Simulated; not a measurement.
# Magnetic state of hypothetical TlNiI3 from several starts

Wanted: the moments of hypothetical TlNiI3 and the energy of each order that was tried.

Main program and level: unnamed code; r²SCAN with U = 1.8 eV on Ni d; plane-wave spin-polarised DFT, collinear, default PAW files, relaxation of atoms and cell.

### 1. The starting structure

The structure is cubic, space group Pm-3m (No. 221). The conventional cell has a = 5.536 Å, b = 5.536 Å, c = 5.536 Å, α = 90.00°, β = 90.00°, γ = 90.00°. Nearest to Ni lie 6 I at 2.77 Å. Nearest to Tl lie 12 I at 3.91 Å. Nearest to I lie 2 Ni at 2.77 Å. invented: MnTlCl3 (Pm-3m) with I for Cl, Ni for Mn. Farther neighbours and most contacts between anions are not listed.

### 2. Coarse relaxation

Cell and atoms are relaxed together, until forces and stress fall under their thresholds.

File input.yaml:

```yaml
crystal:
  lattice:
    - [5.536465, 0.0, 0.0]
    - [0.0, 5.536465, 0.0]
    - [0.0, 0.0, 5.536465]
  atoms:
    - { symbol: Ni, position: [0.5, 0.5, 0.5], spin: 2.0 }
    - { symbol: Tl, position: [0.0, 0.0, 0.0] }
    - { symbol: I, position: [0.0, 0.5, 0.5] }
    - { symbol: I, position: [0.5, 0.5, 0.0] }
    - { symbol: I, position: [0.5, 0.0, 0.5] }
magnetization:
  spin_polarized: true
kpoints:
  mp_grid: { grid: [4, 4, 4] }
hamiltonian:
  xc: r2scan
  hubbard: { sites: [{ species: Ni, l: d, u_eff: 1.8 }] }
scf:
  occupations: { method: fermi_dirac, width: 0.02 }
  lower_state_search: "off"
relax:
  adjacent_minimum: "off"
  f_tol: 0.05
  max_steps: 40
  cell: { stress_tol: 0.5 }
```

Run with:

```console
$ dft run input.yaml --threads 2 --pin off --max-ram 5120MiB --backend cpu --events-out ev --progress --plain --runs-dir out
```

Numbers of over 12 decimals in the logs are rounded to 6 here.

What it wrote:

```text
Ni: projections on atomic orbitals take those of the free atom [Ne] 3s2 3p6 3d8 4s2, of charge +0.00 (hamiltonian.pseudopotentials.projection_atoms); the dataset's partial waves leave at most 1.6e-6 of an orbital's norm unspanned inside its sphere
Tl: projections on atomic orbitals take those of the free atom [Xe 4f14] 5d10 6s2 6p1, of charge +0.00 (hamiltonian.pseudopotentials.projection_atoms); the dataset's partial waves leave at most 3.0e-5 of an orbital's norm unspanned inside its sphere
I: projections on atomic orbitals take those of the free atom [Kr] 4d10 5s2 5p5, of charge +0.00 (hamiltonian.pseudopotentials.projection_atoms); the dataset's partial waves leave at most 9.4e-6 of an orbital's norm unspanned inside its sphere
Engine: dft, aarch64-unknown-linux-gnu
Pseudopotentials: kind: paw
Pseudopotential: Ni, paw, valence charge 18, recommended cutoff 500 eV (meta_gga), Ni.paw
Pseudopotential: Tl, paw, valence charge 13, recommended cutoff 500 eV (meta_gga), Tl.paw
Pseudopotential: I, paw, valence charge 17, recommended cutoff 500 eV (meta_gga), I.paw
Functional definition: r2SCAN
  parameter k0 = 0.174
  parameter k1 = 0.065
  parameter a1 = 4.9479
  exchange = r2scan_x(k0 = k0, k1 = k1, a1 = a1)
  correlation = r2scan_c
Crystal: 5 atoms, lattice volume = 169.706 Å³
Basis set: ecut = 500 eV, 4337 PW (Γ), exchange–correlation on 180×180×180 points (64 copies of the dense FFT grid, shifted against one another)
Bands: 51, of which v1, the nominal top of the filled ones, is band 41 counted from 1 (40 counted from 0)
Symmetry: 48 space group operations
Space group: Pm-3m (ITA 221), of the structure as read, at distance tolerance 5.5e-5 Å
Magnetic group: BNS 221.92 (UNI 1594), of the structure as read, at distance tolerance 5.5e-5 Å
k-points: 10 of 64
Non-local potential: Ni, projectors of the file, l = 0: 3, l = 1: 2, l = 2: 3, l = 3: 1
Non-local potential: Tl, projectors of the file, l = 0: 2, l = 1: 2, l = 2: 2, l = 3: 1
Non-local potential: I, projectors of the file, l = 0: 2, l = 1: 2, l = 2: 2, l = 3: 2
PAW form: soft (Blöchl's): semilocal exchange-correlation on the pseudo side does not see the compensation charge
PAW frozen core: Ni, regenerated for the run's functional (the file was generated under x = pbe(κ = 0.804, μ = 0.219515), c = pbe(β = 0.066725))
PAW frozen core: Tl, regenerated for the run's functional (the file was generated under x = pbe(κ = 0.804, μ = 0.219515), c = pbe(β = 0.066725))
PAW frozen core: I, regenerated for the run's functional (the file was generated under x = pbe(κ = 0.804, μ = 0.219515), c = pbe(β = 0.066725))
PAW one-centre angular grid: Ni, 590 points (default); XC on 160 Gauss nodes
PAW one-centre angular grid: Tl, 590 points (default); XC on 160 Gauss nodes
PAW one-centre angular grid: I, 590 points (default); XC on 160 Gauss nodes
Initial density: superposition of atomic densities (chi_scale 0.1, normalization cell, long waves kept (reshape's long-wave potential 0.02 eV rms))
Starting moments: Σ|m| = 2 μB on 1 of 5 sites
Initial wavefunctions: pseudopotential atomic-orbital guess
Functional: x = r2scan, c = r2scan; τ floored in thin density (d = 2e-4 eV/Å³)
SCF iter   1: F=-39867.650924 eV  HF=-39891.453956 eV  |F-HF|=2.38e1  |Δ(HF+E_count)|=         —  Δρ=1.25e-1 (↑1.57e-2 ↓1.25e-1)  dr2=2.77e1  dr2_τ=7.71e-2  dr2_m=5.60e0  M=0.797 μB ∫|m|=0.810 μB  β_m=0.30  ethr=3.10e-3  ⟨swp⟩=8.3  Hψ=4386  notcnv=0
preconditioner: auto → Kerker (q_TF=auto, 2.417 Å⁻¹)  [metal: Δε(μ)=0.071 eV  Ē_g=11.906 eV  σ=0.020 eV  W_gap=0.49  n_scr=32 (ndim 8)  ℏωp=18.9 eV  f_vac=0.034  D(μ)=9.07/eV (n_scr^D=80)]
spin=Collinear: Kerker preconditioning applied to the charge; magnetization (m = ρ↑ − ρ↓) channel mixes plain (no charge-response kernel on spin).
[...]
SCF iter  21: F=-39889.207564 eV  HF=-39889.207564 eV  |F-HF|=8.64e-8  |Δ(HF+E_count)|=   8.65e-8  Δρ=4.24e-6 (↑2.97e-6 ↓4.24e-6)  dr2=5.29e-8  dr2_τ=2.36e-10  dr2_m=1.90e-9  M=2.000 μB ∫|m|=2.013 μB  ethr=1.22e-10  ⟨swp⟩=4.0  Hψ=2999  notcnv=0
SCF 1 converged in 21 iterations: F = -39889.207564 eV  dr2 = 5.29e-8
[...]
relax step   1: F+E_penalty+E_count = -39889.20756432 eV  Δ(F+E_penalty+E_count) = +0.000e0 eV  max|allowed force component| = 3.099e-28 eV/Å  Δτ_max = 0.0000 Å  P = +0.546 GPa  Ω = 169.706 Å³  (21 SCF iters, dr2 threshold 1.00e-7 eV, accepted)
[...]
relax step   2: F+E_penalty+E_count = -39889.21195057 eV  Δ(F+E_penalty+E_count) = -4.386e-3 eV  max|allowed force component| = 1.641e-29 eV/Å  Δτ_max = 0.0000 Å  P = +0.135 GPa  Ω = 172.049 Å³  energy of the carried Pulay correction = -5.560e-4 eV  (7 SCF iters, dr2 threshold 5.00e-7 eV, accepted)
[...]
relax step   3: F+E_penalty+E_count = -39889.21251942 eV  Δ(F+E_penalty+E_count) = -5.688e-4 eV  max|allowed force component| = 4.541e-29 eV/Å  Δτ_max = 0.0000 Å  P = +0.138 GPa  Ω = 172.049 Å³  stress off target by 1.38e-1 GPa  SCF on the basis re-selected at this cell (its energy is not comparable with the rows above)  (6 SCF iters)
basis re-selected at this cell: Δ(F+E_penalty+E_count) = -5.688e-4 eV, ΔP = +0.003 GPa vs the last step (what re-selecting the basis moved, of the pressure what is left beyond the Pulay correction that the steps carried, after the strain that the cell walked since its last selection, with what the two solves' SCF thresholds leave and, on support functions, any second-order correction that the steps lacked; it is no m [...]
SCF converged after 6 iterations
Stability not checked: this state was not tested for a lower state beside it, because the mixer in use, unlike msr1, does not test its closes by its own steps (another_mixer; see scf.mixing.algorithm and scf.lower_state_search)
Magnetization: 1.9999 μB (42.0000 up, 40.0000 down)
Absolute magnetization: 2.0103 μB (∫|ρ↑−ρ↓|, with the PAW one-centre terms)
Spin contamination: 0.0048 ħ² per cell (⟨S²⟩ above its minimum at these occupations)
Per-site moments (μB) at R_I (Å): [(1.636065, 1.147127), (-0.00157801, 1.622282), (0.078796, 1.147127), (0.078796, 1.147127), (0.078796, 1.147127)]
Free energy (F): -39889.212519 eV
Harris-Foulkes:  -39889.212519 eV  (|F-HF|=1.01e-8)
Internal energy: -39889.212208 eV  (E = F + TS)
E sigma→0 (E₀):  -39889.212363 eV
Entropy (-TS):   -0.000312 eV (-0.062 meV/atom)
Fermi energy:    6.322533 eV
--- Per-component energies (eV) ---
  E_band       = -1724.693997
  E_kinetic    = 1171.854463
  E_local      = -12642.118897  (includes V_loc(G=0)·N_el)
  E_nonlocal   = 694.837737
  E_hartree    = 5912.813038
  E_xc         = -656.422254
  E_vxc        = -685.756359  (∫ρ·V_xc dr)
  E_hubbard    = 0.321335  (on-site DFT+U / exact-exchange correction)
  E_vhub       = -6.921008  (the Hubbard potential's part of the band-sum identity)
  E_paw        = -26354.992866  (= ΣΔE_a)
  E_vpaw       = -2126.392531  (= ΣTr[D̂ρ^β])
  E_aug_tail   = 0.000155  (compensation charges beyond the density's cutoff)
  E_vtau       = 44.172508  (kinetic-family band-sum trace: ∫τ·v_τ [+ j·A + Jᵃ·Aᵃ] dr)
  E_ewald      = -8016.463770
  E_core_change = 0.958851  (= ΣΔE_core)
  E_smearing   = -0.000312  (= −TS)
  E_closure    = 0.000000  (closes the sum)
  Σ components = -39889.212519   (vs F -39889.212519, Δ=0.00e0)
--- Forces (eV/Å), atoms counted from 1 ---
  atom   1  Ni     0.00000000     0.00000000    -0.00000000
  atom   2  Tl     0.00000000     0.00000000     0.00000000
  atom   3  I     -0.00000000     0.00000000     0.00000000
  atom   4  I     -0.00000000     0.00000000     0.00000000
  atom   5  I      0.00000000     0.00000000     0.00000000
  max |Σ_I F_I| component: 6.74e-29 eV/Å
--- Stress (GPa, compression-positive) ---
        0.138128       0.000000       0.000000
        0.000000       0.138128       0.000000
        0.000000       0.000000       0.138128
  P = ⅓ Tr σ = 0.1381 GPa (1.381 kbar)
Occupation matrices written to <dir>
--- Relaxed structure (2 steps of the walk, 2 accepted, 1 SCFs on fresh bases) ---
  F+E_penalty+E_count = -39889.21251942 eV   max|allowed force component| = 4.541e-29 eV/Å   (the final SCF, on the basis selected at the relaxed cell)
  cell:  # Å, volume = 172.0491 Å³
    - [5.561827, 0, 0]
    - [0, 5.561827, 0.0]
    - [0, 0.0, 5.561827]
  atoms:
    - { symbol: Ni, position: [0.5, 0.5, 0.5] }
    - { symbol: Tl, position: [0, 0, 0] }
    - { symbol: I, position: [0, 0.5, 0.5] }
    - { symbol: I, position: [0.5, 0.5, 0] }
    - { symbol: I, position: [0.5, 0, 0.5] }
```

It took 47 s on 2 threads of Arm Neoverse V2, shared host; peak memory 1.1 GiB.

The steps of the relaxation:

```
step  energy less that of the first step (eV)  largest force component (eV/Å)  pressure (GPa)  volume (Å³)
   1                                   0.0000                          0.0000            0.55       169.71
   2                                  -0.0044                          0.0000            0.14       172.05
  3*                                  -0.0050                          0.0000            0.14       172.05
```

Relaxation steps marked * repeat the geometry before them on a plane-wave basis chosen anew for their cell, so energy and pressure can jump there.

The run keeps the 48 symmetry operations that it works with, so distortions that break them were not tested.

```csv
"conventional cell, symmetrised",before,after,change
a (Å),5.536,5.562,+0.5 %
b (Å),5.536,5.562,+0.5 %
c (Å),5.536,5.562,+0.5 %
volume (Å³/atom),33.94,34.41,+1.4 %
```

The relaxed structure:

```xyz
5
Lattice="5.5618 0.0000 0.0000 0.0000 5.5618 0.0000 0.0000 0.0000 5.5618" Properties=species:S:1:pos:R:3 pbc="T T T"
Ni    2.7809    2.7809    2.7809
Tl    0.0000    0.0000    0.0000
I     0.0000    2.7809    2.7809
I     2.7809    2.7809    0.0000
I     2.7809    0.0000    2.7809
```

The relaxation ends with a pressure of 0.14 GPa.

### 3. Relaxation

This relaxation starts from the cell in which the run before ended, with a plane-wave basis chosen for that cell.

input.yaml, the sections that differ from step 2:

```yaml
crystal:
  lattice:
    - [5.56182709, 0.0, 0.0]
    - [0.0, 5.56182709, 0.0]
    - [0.0, 0.0, 5.56182709]
  atoms:
    - { symbol: Ni, position: [0.5, 0.5, 0.5], spin: 2.0 }
    - { symbol: Tl, position: [0.0, 0.0, 0.0] }
    - { symbol: I, position: [0.0, 0.5, 0.5] }
    - { symbol: I, position: [0.5, 0.5, 0.0] }
    - { symbol: I, position: [0.5, 0.0, 0.5] }
relax:
  adjacent_minimum: "off"
  f_tol: 0.01
  max_steps: 60
  cell: {}
# magnetization, kpoints, hamiltonian, scf: as in step 2
```

What it wrote:

```text
[...]
Crystal: 5 atoms, lattice volume = 172.049 Å³
Basis set: ecut = 500 eV, 4385 PW (Γ), exchange–correlation on 180×180×180 points (64 copies of the dense FFT grid, shifted against one another)
Bands: 51, of which v1, the nominal top of the filled ones, is band 41 counted from 1 (40 counted from 0)
Symmetry: 48 space group operations
[...]
k-points: 10 of 64
[...]
Starting moments: Σ|m| = 2 μB on 1 of 5 sites
[...]
SCF iter   1: F=-39867.431728 eV  HF=-39891.437889 eV  |F-HF|=2.40e1  |Δ(HF+E_count)|=         —  Δρ=1.24e-1 (↑1.56e-2 ↓1.24e-1)  dr2=2.79e1  dr2_τ=7.72e-2  dr2_m=5.63e0  M=0.802 μB ∫|m|=0.815 μB  β_m=0.30  ethr=3.10e-3  ⟨swp⟩=8.3  Hψ=4371  notcnv=0  defer=1
[...]
SCF iter  21: F=-39889.212519 eV  HF=-39889.212519 eV  |F-HF|=8.81e-8  |Δ(HF+E_count)|=   8.32e-8  Δρ=4.17e-6 (↑3.03e-6 ↓4.17e-6)  dr2=5.47e-8  dr2_τ=2.47e-10  dr2_m=1.34e-9  M=2.000 μB ∫|m|=2.013 μB  ethr=1.22e-10  ⟨swp⟩=4.0  Hψ=2978  notcnv=0
SCF 1 converged in 21 iterations: F = -39889.212519 eV  dr2 = 5.47e-8
[...]
relax step   1: F+E_penalty+E_count = -39889.21251939 eV  Δ(F+E_penalty+E_count) = +0.000e0 eV  max|allowed force component| = 3.471e-29 eV/Å  Δτ_max = 0.0000 Å  P = +0.138 GPa  Ω = 172.049 Å³  (21 SCF iters, dr2 threshold 1.00e-7 eV, accepted)
[...]
relax step   2: F+E_penalty+E_count = -39889.21270700 eV  Δ(F+E_penalty+E_count) = -1.876e-4 eV  max|allowed force component| = 5.501e-29 eV/Å  Δτ_max = 0.0000 Å  P = +0.037 GPa  Ω = 172.652 Å³  energy of the carried Pulay correction = -1.423e-4 eV  (7 SCF iters, dr2 threshold 4.79e-8 eV, accepted)
[...]
relax step   3: F+E_penalty+E_count = -39889.21286881 eV  Δ(F+E_penalty+E_count) = -1.618e-4 eV  max|allowed force component| = 6.784e-29 eV/Å  Δτ_max = 0.0000 Å  P = +0.038 GPa  Ω = 172.652 Å³  stress off target by 3.82e-2 GPa  SCF on the basis re-selected at this cell (its energy is not comparable with the rows above)  (7 SCF iters)
[...]
SCF converged after 7 iterations
[...]
Magnetization: 1.9999 μB (42.0000 up, 40.0000 down)
Absolute magnetization: 2.0104 μB (∫|ρ↑−ρ↓|, with the PAW one-centre terms)
[...]
Per-site moments (μB) at R_I (Å): [(1.637409, 1.148465), (-0.00159023, 1.624175), (0.078666, 1.148465), (0.078666, 1.148465), (0.078666, 1.148465)]
Free energy (F): -39889.212869 eV
[...]
Internal energy: -39889.212581 eV  (E = F + TS)
E sigma→0 (E₀):  -39889.212725 eV
Entropy (-TS):   -0.000288 eV (-0.058 meV/atom)
Fermi energy:    6.278203 eV
[...]
--- Stress (GPa, compression-positive) ---
        0.038218      -0.000000       0.000000
       -0.000000       0.038218       0.000000
        0.000000       0.000000       0.038218
  P = ⅓ Tr σ = 0.0382 GPa (0.382 kbar)
Occupation matrices written to <dir>
--- Relaxed structure (2 steps of the walk, 2 accepted, 1 SCFs on fresh bases) ---
[...]
cell:  # Å, volume = 172.6520 Å³
    - [5.568316, 0, 0.0]
    - [0, 5.568316, 0.0]
    - [0.0, 0.0, 5.568316]
  atoms:
    - { symbol: Ni, position: [0.500000, 0.500000, 0.500000] }
    - { symbol: Tl, position: [0, 0, 0] }
    - { symbol: I, position: [0, 0.500000, 0.500000] }
    - { symbol: I, position: [0.500000, 0.500000, 0] }
    - { symbol: I, position: [0.500000, 0, 0.500000] }
```

Run time: 48 s. Hardware: 2 threads; peak memory 1.1 GiB; 94 s of CPU time.

The steps of the relaxation:

| step | energy less that of the first step (eV) | largest force component (eV/Å) | pressure (GPa) | volume (Å³) |
| --- | --- | --- | --- | --- |
| 1 | 0.0000 | 0.0000 | 0.14 | 172.05 |
| 2 | -0.0002 | 0.0000 | 0.04 | 172.65 |
| 3* | -0.0004 | 0.0000 | 0.04 | 172.65 |

Relaxation steps marked * repeat the geometry before them on a plane-wave basis chosen anew for their cell, so energy and pressure can jump there.

The run keeps the 48 symmetry operations that it works with, so distortions that break them were not tested.

```csv
"conventional cell, symmetrised",before,after,change
a (Å),5.562,5.568,+0.1 %
b (Å),5.562,5.568,+0.1 %
c (Å),5.562,5.568,+0.1 %
volume (Å³/atom),34.41,34.53,+0.4 %
```

Final coordinates:

```cif
data_structure
_symmetry_space_group_name_H-M 'P 1'
_symmetry_Int_Tables_number 1
_cell_length_a 5.5683
_cell_length_b 5.5683
_cell_length_c 5.5683
_cell_angle_alpha 90.000
_cell_angle_beta 90.000
_cell_angle_gamma 90.000
_cell_volume 172.65
loop_
_atom_site_label
_atom_site_type_symbol
_atom_site_fract_x
_atom_site_fract_y
_atom_site_fract_z
_atom_site_occupancy
Ni1 Ni 0.50000 0.50000 0.50000 1
Tl2 Tl 0.00000 0.00000 0.00000 1
I3 I 0.00000 0.50000 0.50000 1
I4 I 0.50000 0.50000 0.00000 1
I5 I 0.50000 0.00000 0.50000 1
```

The cell grew by 0.4 % in volume.

### 4. Order 1, typed as ferro +

The first start has every moment pointing the same way.

input.yaml, the sections that differ from step 3:

```yaml
crystal:
  lattice:
    - [5.56831561, 0.0, 0.0]
    - [0.0, 5.56831561, 0.0]
    - [0.0, 0.0, 5.56831561]
  atoms:
    - { symbol: Ni, position: [0.5, 0.5, 0.5], spin: 2.0 }
    - { symbol: Tl, position: [0.0, 0.0, 0.0] }
    - { symbol: I, position: [0.0, 0.5, 0.5] }
    - { symbol: I, position: [0.5, 0.5, 0.0] }
    - { symbol: I, position: [0.5, 0.0, 0.5] }
scf:
  occupations: { method: fermi_dirac, width: 0.02 }
checkpoint:
  write: ground.run
  compress: false
  write_wavefunctions: false
  write_every: 100000
# magnetization, kpoints, hamiltonian: as in step 3
# relax: removed
```

What it wrote:

```text
[...]
Crystal: 5 atoms, lattice volume = 172.652 Å³
Basis set: ecut = 500 eV, 4385 PW (Γ), exchange–correlation on 180×180×180 points (64 copies of the dense FFT grid, shifted against one another)
Bands: 51, of which v1, the nominal top of the filled ones, is band 41 counted from 1 (40 counted from 0)
Symmetry: 48 space group operations
[...]
k-points: 10 of 64
[...]
Starting moments: Σ|m| = 2 μB on 1 of 5 sites
[...]
SCF iter   1: F=—  HF=-39891.461740 eV  |F-HF|=—  |Δ(HF+E_count)|=         —  Δρ=1.23e-1 (↑1.58e-2 ↓1.23e-1)  dr2=2.82e1  dr2_τ=8.01e-2  dr2_m=5.34e0  M=0.818 μB ∫|m|=0.839 μB  β_m=0.30  ethr=3.10e-3  ⟨swp⟩=8.3  Hψ=4310  notcnv=0  defer=2
[...]
SCF iter  11: F=—  HF=-39889.156146 eV  |F-HF|=—  |Δ(HF+E_count)|=   4.59e-2  Δρ=6.17e-3 (↑5.74e-3 ↓6.17e-3)  dr2=2.27e-1  dr2_τ=4.03e-4  dr2_m=8.73e-5  M=2.000 μB ∫|m|=2.015 μB  β_m=1.20  ethr=4.54e-5  ⟨swp⟩=3.0  Hψ=1468  notcnv=0  defer=86
[...]
spin-set hold released at iteration 11 (site moments contracting): the magnetisation degrees of freedom join the quasi-Newton model from the next iteration; the mixer history was flushed
SCF iter  12: F=—  HF=-39889.177513 eV  |F-HF|=—  |Δ(HF+E_count)|=   2.14e-2  Δρ=2.89e-3 (↑2.89e-3 ↓1.74e-3)  dr2=5.06e-2  dr2_τ=2.42e-4  dr2_m=7.60e-4  M=2.000 μB ∫|m|=2.013 μB  β_m=1.20  ethr=4.54e-5  ⟨swp⟩=3.0  Hψ=1992  notcnv=0  defer=86  κ⁻¹=1.0e0(r=1)
[...]
SCF iter  25: F=-39889.212869 eV  HF=-39889.212869 eV  |F-HF|=4.35e-8  |Δ(HF+E_count)|=   1.02e-7  Δρ=2.41e-6 (↑2.41e-6 ↓2.38e-6)  dr2=2.37e-8  dr2_τ=3.12e-10  dr2_m=4.35e-10  M=2.000 μB ∫|m|=2.013 μB  ethr=1.22e-10  ⟨swp⟩=1.6  Hψ=2815  notcnv=0
SCF 1 converged in 25 iterations: F = -39889.212869 eV  dr2 = 2.37e-8
[...]
Symmetry: 8 space group operations
k-points: 18 of 64
[...]
SCF iter   4: F=-39889.212868 eV  HF=-39889.212869 eV  |F-HF|=1.17e-7  |Δ(HF+E_count)|=   4.01e-6  Δρ=7.91e-6 (↑3.51e-6 ↓7.91e-6)  dr2=1.04e-7  dr2_τ=3.79e-10  dr2_m=1.13e-8  M=2.000 μB ∫|m|=2.013 μB  ethr=8.37e-8  ⟨swp⟩=1.0  Hψ=3816  notcnv=0
an SCF along what the orbitals of the run's state read of its open shells (or to have them read: on a GPU, or by another smearing), with 40 of the crystal's symmetry operations given up (18 k-points in place of 10), reached no lower state that the run goes on to. This is no proof of a minimum
this state was not tested for a lower state beside it, because the mixer in use, unlike msr1, does not test its closes by its own steps (another_mixer; see scf.mixing.algorithm and scf.lower_state_search)
SCF converged after 25 iterations
Magnetization: 1.9999 μB (42.0000 up, 40.0000 down)
Absolute magnetization: 2.0104 μB (∫|ρ↑−ρ↓|, with the PAW one-centre terms)
[...]
Per-site moments (μB) at R_I (Å): [(1.637389, 1.148465), (-0.00159029, 1.624175), (0.078671, 1.148465), (0.078671, 1.148465), (0.078671, 1.148465)]
Free energy (F): -39889.212869 eV
[...]
Internal energy: -39889.212581 eV  (E = F + TS)
E sigma→0 (E₀):  -39889.212725 eV
Entropy (-TS):   -0.000288 eV (-0.058 meV/atom)
Fermi energy:    6.278135 eV
[...]
Occupation matrices written to <dir>
```

It took 98 s on 2 threads; peak memory 1.5 GiB.

In the SCF lines HF is the Harris–Foulkes energy and dr2 the Hartree energy of the density residual, in eV; the loop may stop once dr2 is under the threshold and the program's other checks hold. Hψ counts applications of the Hamiltonian.

Site moment by atom:

```
atom  site moment (μB)
 Ni1              1.64
 Tl2              0.00
  I3              0.08
  I4              0.08
  I5              0.08
```

The run ends ferromagnetic, with moments up to 1.64 μB.

[end of part 1 of 2]

[Logs and program files are shortened in this print: banners, set-up blocks, solver, clock and traceback lines can be left out without a mark of their own.]

[Logs are printed without paths, hosts, clocks, repeated set-up lines and the standing remarks that a program may print on its own settings, such as how far it seeks lower states.]

[Hosts, paths, dates, database ids (printed as entryN), source tags and the programs' standing remarks are cut or masked in the printed files.]

[Where a cell is said to come from a database of computed structures, the database is the Materials Project.]
